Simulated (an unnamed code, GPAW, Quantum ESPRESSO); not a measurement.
# Bands by layer and vacuum level of the (111) face of fcc Al (9-atom slab), part 8 of 8

Aim: the bands that angle-resolved photoemission would see on the (111) face of fcc Al (9-atom slab), and the vacuum level.

From the literature, measured:
- Work function, clean Al(111): 4.24 eV (quoted literature experimental value). Quoted in “Microstructure, Corrosion and Mechanical Properties of TiC Particles/Al-5Mg Composite Fillers for Tungsten Arc Welding of 5083 Aluminum Alloy”, 2019, pmc:6766326.

unnamed code, Quantum ESPRESSO 7.5 and GPAW 26.7.0; DFT, PBE, plane-wave PAW, default files, scalar-relativistic (the session's first sound run).

So far, work function, upper face (eV): step 3 (relaxation, PBE) 4.04; step 4 (layer-resolved bands, DOS and potential, PBE) 4.08; step 5 (core holes, PBE) 4.07; step 7 (Quantum ESPRESSO: planar potential) 4.08; step 10 (GPAW, plane waves, PBE, GPAW) 4.08.

## (12) GPAW: core holes

Level of this step: DFT, PBE, PAW datasets of GPAW, plane waves, scalar-relativistic (GPAW).

System of this step: Al. The cell holds 36 atoms: 36 Al. Its edges and angles: a = 5.727 Å, b = 5.727 Å, c = 34.704 Å, α = 90.0°, β = 90.0°, γ = 60.0°. It derives from Al. How the cell was made: stoichiometric; both faces alike. Regions: L1, 4 atoms (4 Al); L2, 4 atoms (4 Al); L3, 4 atoms (4 Al); mid, 4 atoms (4 Al); rest, 20 atoms (20 Al). Vacuum lies along c.

Core holes in GPAW use datasets generated with one core electron removed, a separate route to the same levels.

File run.py:

```python
import json
import numpy as np
from ase import Atoms
from ase.parallel import paropen
from gpaw import GPAW, PW, FermiDirac, Mixer, MixerDif, setup_paths

setup_paths.insert(0, '.')
atoms = Atoms(['Al', 'Al', 'Al', 'Al', 'Al', 'Al', 'Al', 'Al', 'Al', 'Al', 'Al', 'Al', 'Al', 'Al', 'Al', 'Al', 'Al', 'Al', 'Al', 'Al', 'Al', 'Al', 'Al', 'Al', 'Al', 'Al', 'Al', 'Al', 'Al', 'Al', 'Al', 'Al', 'Al', 'Al', 'Al', 'Al'],
              cell=[[5.727013, 0.0, 0.0], [2.863507, 4.959739, 0.0], [0.0, 0.0, 34.704347]],
              scaled_positions=[[-0.0, 0.0, 0.767744], [-0.0, 0.5, 0.767744], [0.5, 0.0, 0.767744], [0.5, 0.5, 0.767744], [0.166667, 0.166667, 0.700272], [0.166667, 0.666667, 0.700272], [0.666667, 0.166667, 0.700272], [0.666667, 0.666667, 0.700272], [0.333333, 0.333333, 0.634143], [0.333333, 0.833333, 0.634143], [0.833333, 0.333333, 0.634143], [0.833333, 0.833333, 0.634143], [0.0, 0.0, 0.56737], [0.0, 0.5, 0.56737], [0.5, 0.0, 0.56737], [0.5, 0.5, 0.56737], [0.166667, 0.166667, 0.5], [0.166667, 0.666667, 0.5], [0.666667, 0.166667, 0.5], [0.666667, 0.666667, 0.5], [0.333333, 0.333333, 0.43263], [0.333333, 0.833333, 0.43263], [0.833333, 0.333333, 0.43263], [0.833333, 0.833333, 0.43263], [0.0, -0.0, 0.365857], [0.0, 0.5, 0.365857], [0.5, -0.0, 0.365857], [0.5, 0.5, 0.365857], [0.166667, 0.166667, 0.299728], [0.166667, 0.666667, 0.299728], [0.666667, 0.166667, 0.299728], [0.666667, 0.666667, 0.299728], [0.333333, 0.333333, 0.232256], [0.333333, 0.833333, 0.232256], [0.833333, 0.333333, 0.232256], [0.833333, 0.833333, 0.232256]],
              pbc=(True, True, True))
params = dict(mode=PW(420),
              xc='PBE',
              kpts={'size': (12, 12, 1), 'gamma': True},
              occupations=FermiDirac(0.05),
              nbands=-9,
              maxiter=200,
              txt='gs.txt',
              mixer=Mixer(0.05, 8, 80))
atoms.calc = calc = GPAW(**params)
atoms.get_potential_energy()
ef = calc.get_fermi_level()
nk, ns = len(calc.get_ibz_k_points()), calc.get_number_of_spins()
out = dict(free=atoms.get_potential_energy(force_consistent=True), ef=ef, nel=calc.get_number_of_electrons(), cell=atoms.cell[:], frac=atoms.get_scaled_positions(wrap=False),
           eig=[[calc.get_eigenvalues(k, s) for k in range(nk)] for s in range(ns)], forces=atoms.get_forces(apply_constraint=False))
out['v'] = calc.get_electrostatic_potential().mean(axis=(0, 1))
out['site_potential'] = calc.get_atomic_electrostatic_potentials()
e0 = out['free'] + calc.get_reference_energy()
out['levels'] = {}
for i in [0, 4, 8, 16]:
    hole = atoms.copy()
    hole.calc = GPAW(**{**params, 'charge': -1, 'txt': f'hole{i}.txt', 'setups': {**params.get('setups', {}), i: 'hole' + params.get('setups', {}).get(atoms[i].symbol, '')}})
    out['levels'][i] = hole.get_potential_energy(force_consistent=True) + hole.calc.get_reference_energy() - e0
    with paropen('out.json', 'w') as f:
        json.dump(out, f, default=lambda a: a.tolist())
```

Command:

```sh
> gpaw-setup -f PBE Al > setup.log
> gpaw-setup -f PBE --core-hole=2p,1.0 --name=hole Al > setup.log
> OMP_NUM_THREADS=1 mpirun -n 4 gpaw python run.py > run.log
```

Numbers of over 12 decimals in the logs are rounded to 6 here.

Output:

```text
__  _  _
 | _ |_)|_||  |
 |__||  | ||/\| - 26.7.0

units:  Angstrom and eV
cores:  4
OpenMP: True

Versions:

Paths:

Git-hashes:

OMP_NUM_THREADS: 1

Environment variables:
  GPAW_CPUPY:          False
  GPAW_DEBUG:          False
  GPAW_MPI_BACKEND:    cgpaw
  GPAW_MPI_OPTIONS:    None
  GPAW_NO_C_EXTENSION: False
  GPAW_NO_GPU_MPI:     False
  GPAW_TRACE:          False
  GPAW_USE_GPUS:       False

Input parameters:
  mode=PW(ecut=420.0),
  kpts=MonkhorstPack(size=(12, 12, 1), gamma=True),
  maxiter=200,
  mixer=Pulay(name='pulay', nmaxold=8, beta=0.05, weight=80, sigma=0.015, g_ss=None),
  nbands=-9,
  occupations=Occupations(name='fermi-dirac', width=0.05, fixmagmom=False),
  xc=XC(name='PBE')

Diagonalizing LCAO Hamiltonian
Converting LCAO to pw mode

            Al     Al
       Al     Al
                Al     Al

           Al     AlAl     Al

[...]
Al     AlAl     Al

[...]
Al     Al
               Al     Al

Atoms  # Å, Bohr magnetons
|    | symbol |        x |        y |         z |    initial magnetic moments |
|----|--------|----------|----------|-----------|-----------------------------|
|  0 |     Al | 0.000000 | 0.000000 | 26.644054 | ( 0.0000,  0.0000,  0.0000) |
|  1 |     Al | 1.431753 | 2.479869 | 26.644054 | ( 0.0000,  0.0000,  0.0000) |
|  2 |     Al | 2.863507 | 0.000000 | 26.644054 | ( 0.0000,  0.0000,  0.0000) |
[...]
| 34 |     Al | 5.727010 | 1.653245 |  8.060293 | ( 0.0000,  0.0000,  0.0000) |
| 35 |     Al | 7.158764 | 4.133114 |  8.060293 | ( 0.0000,  0.0000,  0.0000) |

Unit cell  # Å
| periodic |        x |        y |         z |   lengths |    angles |
|----------|----------|----------|-----------|-----------|-----------|
|      yes | 5.727013 | 0.000000 |  0.000000 |  5.727013 | 90.000000 |
|      yes | 2.863507 | 4.959739 |  0.000000 |  5.727013 | 90.000000 |
|      yes | 0.000000 | 0.000000 | 34.704347 | 34.704347 | 59.999997 |

Number of symmetries: 1
Symmetry operations  # r_c * U_cc + t_c -> r_c
|   | kind |            matrix            |
|---|------|------------------------------|
| 0 |  E   |  1, 0, 0,  0, 1, 0,  0, 0, 1 |

BZ-sampling:
  Number of BZ points: 144
  Number of IBZ points: 74

  Monkhorst-Pack size: [12, 12, 1]
  Monkhorst-Pack shift: [0.041667, 0.041667, 0.0]

K-points  # in reciprocal-cell coordinates
|     |                                coordinates |     weight |
|-----|--------------------------------------------|------------|
|   0 | ( -0.00000000,  -0.00000000,   0.00000000) | 0.00694444 |
|   1 | ( -0.00000000,   0.08333333,   0.00000000) | 0.01388889 |
|   2 | ( -0.00000000,   0.16666667,   0.00000000) | 0.01388889 |
[...]
|------|--------|-------------|----------|
    |   3s |  2.000 |      -7.753 |    1.085 |
    |   3p |  1.000 |      -2.712 |    1.085 |
    |    s |        |      19.459 |    1.085 |
    |    p |        |      24.499 |    1.085 |
    |    d |        |       0.000 |    1.085 |

    Using partial waves for Al as LCAO basis

Reference energy: -237723.245263  # eV

eigensolver:
  PPCG
  Converge bands: occupied
  niter=2

density mixing:
  Pulay-Mixer
  Linear mixing parameters: 0.05
  Old densities: 8
  Fourier metric: weight=80, sigma=0.015

occupation numbers:
  Fermi-Dirac:
    width: 0.0500  # eV

poisson solver:
  ecut: 3360.0  # eV

xc functional:
  name: PBE with 2 nearest neighbor stencil

convergence criteria:
- Maximum [total energy] change in last 3 cyles: 0.0005 eV / valence electron
- Maximum integral of absolute [dens]ity change: 0.0001 electrons / valence electron
- Maximum integral of absolute [eigenst]ate change: 4e-08 eV^2 / valence electron
maximum number of iterations: 200

SCF iterations
|iter     |      energy | eigst |  dens |
|---------|-------------|-------|-------|
|iter:   1| -132.270905 | -0.15 |       |
|iter:   2| -132.297753 | -1.38 | -0.93 |
|iter:   3| -131.906569 | -2.26 | -0.96 |
|iter:   4| -131.712844 | -2.45 | -0.97 |
[...]
|iter:  10| -131.621899 | -2.71 | -1.86 |
|iter:  11| -131.615660 | -3.87 | -2.29 |
|iter:  12| -131.617196c| -4.40 | -2.46 |
|iter:  13| -131.615168c| -3.93 | -2.49 |
|iter:  14| -131.613755c| -4.76 | -2.60 |
[...]
|iter:  21| -131.613915c| -7.26 | -3.56 |
|iter:  22| -131.613919c| -7.30 | -3.76 |
|iter:  23| -131.613919c| -7.62c| -3.94 |
|iter:  24| -131.613920c| -7.55c| -3.99 |
|iter:  25| -131.613921c| -7.93c| -4.22c|

Converged in 25 steps
Energy contributions relative to reference atoms: (reference = -237723.245263)

Energy contributions:
  Kinetic:         120.543735
  Coulomb:         -57.987359
  Zero:             -0.189068
  External:          0.000000
  Xc:             -193.916740
  Entropy:          -0.128978
  Spinorbit:         0.000000
  ----------------------------
  Free energy:    -131.678410
  Extrapolated:   -131.613921

dipole moment: (-88.318171, -50.990519, -0.000318)  # |e|*Ang

Fermi level: 2.724
Eigenvalues  # (at kpt = [-0.000, -0.000, 0.000])
| band index |      eig [eV] | occ [0-2] |
|------------|---------------|-----------|
|          0 |        -8.323 |     2.000 |
|        ... |               |           |
|         52 |         1.356 |     2.000 |
|         53 |         1.773 |     2.000 |
[...]
|         61 |         3.460 |     0.000 |
|         62 |         3.461 |     0.000 |

No gap
No difference between direct/indirect transitions

Forces  # eV/Ang
|        x |        y |        z |
|----------|----------|----------|
|  0.00000 |  0.00000 |  0.03704 |  # Al   0
|  0.00000 |  0.00000 |  0.03704 |  # Al   1
|  0.00000 |  0.00000 |  0.03704 |  # Al   2
[...]
|  0.00000 |  0.00000 | -0.03698 |  # Al  34
|  0.00000 |  0.00000 | -0.03698 |  # Al  35

```

The run was cut off at its time limit.

## (13) Summary of results

| Quantity | Value |
| --- | --- |
| work function | 4.08 eV |
| Al core shifts among the listed atoms, from the last listed one | -0.02 to +0.00 eV |

The Fermi level of the (111) face of fcc Al (9-atom slab) lies 4.08 eV below the vacuum. No level with weight over 0.3 between −3.0 and 1.6 eV at the labelled points has over 36 % of its weight in the top region and under 6 % in the middle, the test used here for a surface state; levels near these limits can still be surface states of a thicker slab. Core shifts: Al -0.02 to +0.00 eV. At 21.2 eV the valence spectrum has its highest listed peaks within 10.8 eV at 0.5 eV (Al 3s), 3.0 eV (Al 3s) and 3.8 eV (Al 3s). At 1486.7 eV the valence spectrum has its highest listed peaks within 12.4 eV at 0.5 eV (Al 3s), 3.0 eV (Al 3s) and 3.8 eV (Al 3s). The shell named is the one with most of the intensity, cross sections included, not always the one with most states there. In the main run, from 1486.7 eV towards hard X-rays the Al 3s share grows by 12 points, as its cross section falls more slowly with photon energy than those of the shells it gains on. The plane-wave programs agree on the work function, upper face to 0.01 eV. Over the 12 levels in this table, those of QE differ from the unnamed code's by 0.008 eV on average and 0.029 eV at most, matching each to the nearest level within 0.3 eV. Over the 12 levels in this table, those of GPAW differ from the unnamed code's by 0.002 eV on average and 0.008 eV at most, matching each to the nearest level within 0.3 eV. Against experiment, the work function is 4.08 eV here and 4.24 eV measured (quoted in “Microstructure, Corrosion and Mechanical Properties of TiC Particles/Al-5Mg Composite Fillers for Tungsten Arc Welding of 5083 Aluminum Alloy”, 2019, pmc:6766326), 0.16 eV lower in the calculation. Small or evenly spaced maxima in the DOS and spectra can be ripples of the k-mesh or the slab's few quantum-well levels.

[Logs are printed without paths, hosts, clocks, repeated set-up lines and the standing remarks that a program may print on its own settings, such as how far it seeks lower states.]

[Hosts, paths, dates, database ids (printed as entryN), source tags and the programs' standing remarks are cut or masked in the printed files.]

[Maps of the electrostatic potential energy from the unnamed code leave out the sawtooth potential of an applied field or a dipole correction, so their vacuum need not be flat; work functions include it.]
